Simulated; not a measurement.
# Cost against accuracy in the optics of K2S

How far do the settings move the optical read-outs of K2S?

Method: DFT, PBE, plane-wave PAW, default files, scalar-relativistic, independent-particle optical response without local fields.

Most raw output is cut from this account.

In doubt: masses and optical values from hybrid runs of this build are listed as unsure, which bears on optical spectra.

## Step 1: Set-up

The structure is cubic, space group Fm-3m (No. 225). The conventional cell has a = 7.391 Å, b = 7.391 Å, c = 7.391 Å, α = 90.00°, β = 90.00°, γ = 90.00°. K has 4 S at 3.20 Å nearest. Nearest to S lie 8 K at 3.20 Å. Farther neighbours and most contacts between anions are not listed.

## Step 2: Spectrum

The spectrum is a sum over vertical transitions between filled and empty bands at the fixed density, so many empty bands are needed.

input.yaml reads:

```yaml
crystal:
  lattice:
    - [0.0, 3.6955, 3.6955]
    - [3.6955, 0.0, 3.6955]
    - [3.6955, 3.6955, 0.0]
  atoms:
    - { symbol: K, position: [0.75, 0.75, 0.75] }
    - { symbol: K, position: [0.25, 0.25, 0.25] }
    - { symbol: S, position: [0.0, 0.0, 0.0] }
kpoints:
  mp_grid: { grid: [5, 5, 5] }
scf:
  occupations: { method: fixed }
hamiltonian:
  xc: pbe
  pseudopotentials: { kind: paw }
output:
  optics:
    e_range: [0, 20]
    de: 0.05
    sigma: 0.1
    nscf_kmesh: { grid: [6, 6, 6] }
    bands: { spectra_wanted_up_to: 20 }
```

Started as:

```
$ dft run input.yaml --threads 4 --pin off --max-ram 8192MiB --backend cpu --events-out ev --progress --plain --runs-dir out
```

Run time: 11 s. Hardware: 4 threads of Intel Xeon Platinum 8259CL at 2.50GHz (Skylake/Cascade Lake), shared host; peak memory 0.76 GiB; 27 s of CPU time.

Numbers from this step:

- electronic dielectric constant ε∞, mean over x, y and z (by symmetry where fewer were run): 3.504
- absorption onset, first axis (α over 10⁴ cm⁻¹, or the direct gap if that lies higher): 2.598 eV
- main peak of Im epsilon, first axis: 5.507 eV
- centre of weight of the strongest loss peak in the window: 9.773 eV
- photocurrent from vertical transitions in a film 500 nm thick on a perfect mirror (two passes), AM1.5G, no front reflection, all carriers collected: 4.903 mA/cm²
- least direct gap on the mesh: 2.598 eV
- bands summed: 57
- spectra valid up to: 27.43 eV
- program's estimate of the k-sum error in Im epsilon: 0.38 %
- electrons in the f-sum: 18.25

The Im ε, any direction has structure finer than the step of the table below, so its rows give means over 0.5 eV, whole bins alone (the curve runs from 0 to 20 eV). Peaks (eV: height): 4.30: 5.76, 5.50: 7.32, 8.55: 4.37, 11.90: 1.52, 18.05: 2.13.

The Im ε, any direction by photon energy; means over each step:

```csv
photon energy (eV),"Im ε, any direction"
2.0,0
2.5,0.155
3.0,0.997
3.5,1.68
4.0,3.70
4.5,2.85
5.0,0.409
5.5,5.77
6.0,4.75
6.5,2.72
7.0,1.29
7.5,2.08
8.0,2.51
8.5,3.75
9.0,1.54
9.5,0.689
10.0,0.446
10.5,0.301
11.0,0.324
11.5,1.09
12.0,1.23
12.5,0.876
13.0,0.951
13.5,0.623
14.0,0.331
14.5,0.370
15.0,0.230
15.5,0.176
16.0,0.142
16.5,0.481
17.0,0.392
17.5,0.190
18.0,1.55
18.5,1.55
19.0,1.07
19.5,0.860
```

## Step 3: Base functional on a coarse mesh, 5×5×5

A hybrid is affordable only on a coarse mesh and without interpolation, so the base functional is run as a yardstick in that way too.

input.yaml, the sections that differ from step 2:

```yaml
kpoints:
  mp_grid: { grid: [4, 4, 4] }
scf:
  occupations: { method: fixed }
  n_extra_bands: 14
output:
  optics:
    e_range: [0, 12]
    de: 0.05
    sigma: 0.2
    nscf_kmesh: { grid: [5, 5, 5] }
    kdotp_interpolation: "off"
    bands: scf
# crystal, hamiltonian: as in step 2
```

Elapsed: 2 s, on 4 threads; peak memory 0.34 GiB.

Read-outs, printed or worked out from the files:

* electronic dielectric constant ε∞, mean over x, y and z (by symmetry where fewer were run): 3.347
* bands summed: 26
* spectra valid up to: 10.56 eV
* electrons in the f-sum: 14.29

The sum runs over mesh points 0.29 Å⁻¹ apart with no interpolation, so peaks are partly noise of the mesh and static values carry its error.

The runs together. Table of Im ε by photon energy; read off at these points:

```csv
photon energy (eV),base run,"base functional on a coarse mesh, 5×5×5"
2.0,0,8.1e-5
3.0,1.02,0.227
4.0,3.69,3.93
4.2,4.80,4.95
4.3,5.76,4.70
5.0,0.0968,0.158
5.5,7.32,6.33
5.6,6.68,6.20
6.0,5.02,4.69
7.0,0.936,1.91
8.0,2.41,1.97
8.6,4.03,4.03
9.0,1.33,1.31
10.0,0.404,0.437
11.0,0.269,-
12.0,1.32,-
13.0,0.998,-
14.0,0.308,-
15.0,0.229,-
16.0,0.130,-
17.0,0.365,-
18.0,2.01,-
18.6,1.81,-
19.0,1.03,-
20.0,1.91,-
```

ε∞ goes from 3.50 to 3.35 and the least direct gap stays at 2.60 eV, in 19 % of the base run's time. The lines are 0.2 eV wide here and 0.1 eV there, which moves peaks by itself. This run lacks the estimate for the higher bands; the summed bands alone gave 3.50 in the other.

## Step 4: Hybrid HSE06

A hybrid functional mixes in exact exchange, which opens the gap towards quasiparticle values at a higher cost.

This step: DFT, HSE06, plane-wave PAW, default files, scalar-relativistic, independent-particle optical response without local fields.

Changes to input.yaml since step 3:

```diff
@@ -15,3 +15,3 @@
 hamiltonian:
-  xc: pbe
+  xc: hse06
   pseudopotentials: { kind: paw }
@@ -23,3 +23,2 @@
     nscf_kmesh: { grid: [5, 5, 5] }
-    kdotp_interpolation: "off"
     bands: scf
```

It took 3.1 min on 4 threads; peak memory 1.2 GiB.

Numbers from this step:

- electronic dielectric constant ε∞, mean over x, y and z (by symmetry where fewer were run): 2.817
- least direct gap on the mesh: 3.519 eV
- spectra valid up to: 9.228 eV
- electrons in the f-sum: 15.59

The sum runs over mesh points 0.29 Å⁻¹ apart with no interpolation, so peaks are partly noise of the mesh and static values carry its error.

The runs together. Im ε against photon energy; read off at these points:

```csv
photon energy (eV),yardstick,hybrid HSE06
2.00,8.1e-5,0
2.50,0.480,0
2.60,0.609,0
3.00,0.227,5.1e-4
3.35,2.60,0.211
3.50,2.24,0.427
4.00,3.93,0.438
4.15,4.98,1.49
4.50,2.82,1.60
5.00,0.158,3.82
5.10,0.459,4.20
5.50,6.33,2.10
6.00,4.69,0.0571
6.50,2.02,4.50
6.65,1.19,5.52
7.00,1.91,4.95
7.50,1.83,3.93
8.00,1.97,0.951
8.50,4.26,1.67
9.00,1.31,1.92
9.50,0.794,-
10.00,0.437,-
10.50,0.313,-
```

Against “base functional on a coarse mesh, 5×5×5”: ε∞ goes from 3.35 to 2.82 and the least direct gap goes from 2.60 to 3.52 eV, at 92 times that run's time.

## Step 5: Functional LDA

The cell stays as it is, so only the potential changes with the functional.

This step: DFT, LDA, plane-wave PAW, default files, scalar-relativistic, independent-particle optical response without local fields.

input.yaml reads:

```yaml
crystal:
  lattice:
    - [0.0, 3.6955, 3.6955]
    - [3.6955, 0.0, 3.6955]
    - [3.6955, 3.6955, 0.0]
  atoms:
    - { symbol: K, position: [0.75, 0.75, 0.75] }
    - { symbol: K, position: [0.25, 0.25, 0.25] }
    - { symbol: S, position: [0.0, 0.0, 0.0] }
kpoints:
  mp_grid: { grid: [5, 5, 5] }
scf:
  occupations: { method: fixed }
hamiltonian:
  xc: lda
  pseudopotentials: { kind: paw }
output:
  optics:
    e_range: [0, 20]
    de: 0.05
    sigma: 0.1
    nscf_kmesh: { grid: [6, 6, 6] }
    bands: { spectra_wanted_up_to: 20 }
```

Run time: 6.2 s. Hardware: 4 threads; peak memory 0.79 GiB.

This step gave:

- electronic dielectric constant ε∞, mean over x, y and z (by symmetry where fewer were run): 3.731
- absorption onset, first axis (α over 10⁴ cm⁻¹, or the direct gap if that lies higher): 2.332 eV
- main peak of Im epsilon, first axis: 5.263 eV
- centre of weight of the strongest loss peak in the window: 9.665 eV
- photocurrent from vertical transitions in a film 500 nm thick on a perfect mirror (two passes), AM1.5G, no front reflection, all carriers collected: 8.220 mA/cm²
- least direct gap on the mesh: 2.332 eV
- bands summed: 58
- spectra valid up to: 27.21 eV
- program's estimate of the k-sum error in Im epsilon: 0.32 %
- electrons in the f-sum: 18.22

The Im ε has structure finer than the step of the table below, so its rows give means over 0.5 eV, whole bins alone (the curve runs from 0 to 20 eV). Peaks (eV: height): base run 4.30: 5.76, 5.50: 7.32, 8.55: 4.37, 11.90: 1.52, 18.05: 2.13; functional LDA 4.10: 5.89, 5.25: 7.62, 8.40: 4.29, 11.85: 1.41, 17.70: 2.06, 19.70: 1.92.

The runs together. Im ε against photon energy; means over each step:

```csv
photon energy (eV),base run,functional LDA
1.5,0,0
2.0,0,0.00316
2.5,0.155,0.680
3.0,0.997,1.35
3.5,1.68,2.66
4.0,3.70,4.61
4.5,2.85,1.16
5.0,0.409,2.85
5.5,5.77,5.83
6.0,4.75,4.09
6.5,2.72,1.94
7.0,1.29,1.54
7.5,2.08,2.00
8.0,2.51,2.99
8.5,3.75,3.30
9.0,1.54,1.17
9.5,0.689,0.658
10.0,0.446,0.415
10.5,0.301,0.269
11.0,0.324,0.400
11.5,1.09,1.15
12.0,1.23,1.14
12.5,0.876,0.860
13.0,0.951,0.904
13.5,0.623,0.536
14.0,0.331,0.341
14.5,0.370,0.379
15.0,0.230,0.237
15.5,0.176,0.184
16.0,0.142,0.342
16.5,0.481,0.555
17.0,0.392,0.130
17.5,0.190,1.27
18.0,1.55,1.55
18.5,1.55,1.30
19.0,1.07,0.728
19.5,0.860,1.59
```

ε∞ goes from 3.50 to 3.73, the least direct gap goes from 2.60 to 2.33 eV, the onset goes from 2.60 to 2.33 eV and the main peak goes from 5.51 to 5.26 eV, in 58 % of the base run's time.

## Step 6: The ladder

Times are for 4 threads of Intel Xeon Platinum 8259CL at 2.50GHz (Skylake/Cascade Lake), shared host. Results by setting:

```csv
no.,run,"electronic dielectric constant ε∞, mean over x, y and z (by symmetry where fewer were run)",least direct gap on the mesh (eV),time,memory (GiB)
1,spectrum,3.504,2.598,11 s,0.76
2,"base functional on a coarse mesh, 5×5×5 (k not converged)",3.347,2.598,2 s,0.34
3,hybrid HSE06 (k not converged),2.817,3.519,3.1 min,1.2
4,functional LDA,3.731,2.332,6.2 s,0.79
```

## Step 7: What came out

```json
{"electronic dielectric constant ε∞, mean over x, y and z (by symmetry where fewer were run) (independent particles)": "3.50", "absorption onset, first axis (α over 10⁴ cm⁻¹, or the direct gap if that lies higher)": "2.60 eV", "main peak of Im epsilon, first axis": "5.51 eV", "centre of weight of the strongest loss peak in the window, first axis": "9.77 eV", "photocurrent from vertical transitions in a film 500 nm thick on a perfect mirror (two passes), AM1.5G, no front reflection, all carriers collected": "4.90 mA/cm²"}
```

What this shows: ε∞ moves most in “hybrid HSE06, against base functional on a coarse mesh, 5×5×5” (-16 %) and “functional LDA” (+6 %). Absorption passes 10⁴ cm⁻¹ from the direct gap on, 2.60 eV, inside the visible range. Across the runs of step 6 the electronic dielectric constant ε∞, mean over x, y and z (by symmetry where fewer were run) runs from 2.82 (hybrid HSE06 (k not converged)) to 3.73 (functional LDA), while the wall time spans a factor of 92. Excitons and phonon-assisted transitions are missing, and so are local fields; PBE gaps are as a rule too small, which pulls the onset down and ε∞ up. In the base run ε includes the program's bounded estimate of what the bands above those summed add.

[Logs are printed without paths, hosts, clocks, repeated set-up lines and the standing remarks that a program may print on its own settings, such as how far it seeks lower states.]

[Hosts, paths, dates, database ids (printed as entryN), source tags and the programs' standing remarks are cut or masked in the printed files.]
